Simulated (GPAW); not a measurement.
# Zr L₃ edge of the forms of ZrO2

How far does the Zr L₃ near-edge structure depend on which form of ZrO2 is probed?

Each spectrum comes from a core-hole supercell calculation (GPAW, PBE, full core hole (charged cell), supercells with 5.1 to 6.2 Å between holes, Gaussian full width 1.57 eV up to 4 eV, rising linearly to 3.5 eV at 25 eV). Logs are left out.

The database entry behind the starting cell differs from later determinations by our own check (about 0.5 % short), so it need not match the best structure at ambient conditions.

## (1) The absorbers

| crystal | absorber's surroundings | first and strongest maxima up to 30 eV above its own zero, eV (height) |
| --- | --- | --- |
| ZrO2 (P4_2/nmc) | 4 O at 2.08 Å and 4 O at 2.37 Å (distorted cubic, site symmetry -4m2) | 0.4 eV (4.30), 2.2 eV (4.62) and 17.8 eV (0.55) |
| ZrO2 (Cubic zirconia, Fm-3m) | 8 O at 2.20 Å (cubic, site symmetry m-3m) | 0.2 eV (4.34), 2.6 eV (4.84) and 18.6 eV (0.58) |

Volume per atom: 11.16 Å³ (P4_2/nmc) and 10.86 Å³ (Fm-3m).

## (2) The spectra

Energy from each crystal's own zero; each curve has a mean of 1 over its first 20 eV:

```csv
E (eV),ZrO2 P4_2/nmc,ZrO2 Fm-3m
-2.00,0.01,0.02
-1.25,0.32,0.41
-0.50,2.09,2.46
0.25,4.21,4.32
1.00,3.67,2.86
1.75,4.15,3.31
2.50,4.50,4.78
3.25,3.14,4.13
4.00,1.31,1.95
4.75,0.55,0.58
5.50,0.51,0.46
6.25,0.39,0.42
7.00,0.23,0.28
7.75,0.14,0.16
8.50,0.13,0.14
9.25,0.16,0.16
10.00,0.17,0.17
10.75,0.18,0.18
11.50,0.19,0.18
12.25,0.19,0.20
13.00,0.20,0.20
13.75,0.21,0.18
14.50,0.25,0.17
15.25,0.31,0.20
16.00,0.39,0.28
16.75,0.49,0.38
17.50,0.55,0.49
18.25,0.55,0.57
19.00,0.50,0.57
19.75,0.45,0.51
20.50,0.42,0.42
21.25,0.40,0.35
22.00,0.39,0.31
22.75,0.39,0.30
23.50,0.38,0.33
24.25,0.37,0.38
25.00,0.36,0.42
25.75,0.35,0.43
26.50,0.35,0.42
27.25,0.37,0.40
28.00,0.40,0.39
28.75,0.45,0.41
29.50,0.50,0.45
30.25,0.52,0.51
31.00,0.53,0.56
31.75,0.51,0.59
```

## (3) Reading

After the best relative shift (up to 4 eV allowed) the shapes differ by 18 % r.m.s. (of the curve's own r.m.s. level). Between 0 and 30 eV on the axis shown, they part most near 1.4 eV, where ZrO2 (P4_2/nmc) is higher by 1.0. The computed edges of the forms differ. How much of a difference is left by the finite cells wasn't tested for these crystals. At an L edge the dipole rule selects empty d (and weakly s) states on the absorber, and the strong line at the onset measures the empty part of its d band.

Only the L₃ part is meant: spin–orbit coupling of the core level isn't computed and the L₂ copy isn't added. The script folds with a Gaussian, whereas the core hole's own line is a Lorentzian, so the onset is too steep and the first peak too high. Lifetime broadening is put in by hand, and intensities beyond about 20 eV depend on it. Meshes are coarse enough for small ripples in ZrO2 (P4_2/nmc). All cells keep the holes under 6.5 Å apart, so shapes are probably not fully converged. The structures are entries of the Crystallography Open Database, used as given.

Measured cost of this study's runs, whether or not they are used above (GPAW, PBE, ZrO2, cutoff 500 eV), on shared hosts:

| run | atoms | k-mesh | spectrum's k-mesh | empty bands | core hole | hardware | runs | wall time |
| --- | --- | --- | --- | --- | --- | --- | --- | --- |
| SCF | 3 | 8×8×8 | – | – | – | 4 MPI ranks of Intel Xeon Platinum 8488C (Sapphire Rapids) | 1 | 6.7 s |
| SCF | 18 | 3×4×4 | – | – | – | 4 MPI ranks of Intel Xeon Platinum 8488C (Sapphire Rapids) | 5 | 56 s to 2.3 min each |
| core-level spectrum | 18 | 3×4×4 | 4×5×5 | 149 | FCH | 4 MPI ranks of Intel Xeon Platinum 8488C (Sapphire Rapids) | 1 | 4.6 min |
| SCF | 6 | 7×7×5 | – | – | – | 4 MPI ranks of Arm Neoverse V2 | 1 | 12 s |
| SCF | 12 | 4×4×4 | – | – | – | 4 MPI ranks of Arm Neoverse V2 | 5 | 35 to 52 s each |
| core-level spectrum | 12 | 4×4×4 | 5×5×5 | 103 | FCH | 4 MPI ranks of Arm Neoverse V2 | 1 | 2 min |

[Logs are printed without paths, hosts, clocks, repeated set-up lines and the standing remarks that a program may print on its own settings, such as how far it seeks lower states.]

[Hosts, paths, dates, database ids (printed as entryN), source tags and the programs' standing remarks are cut or masked in the printed files.]
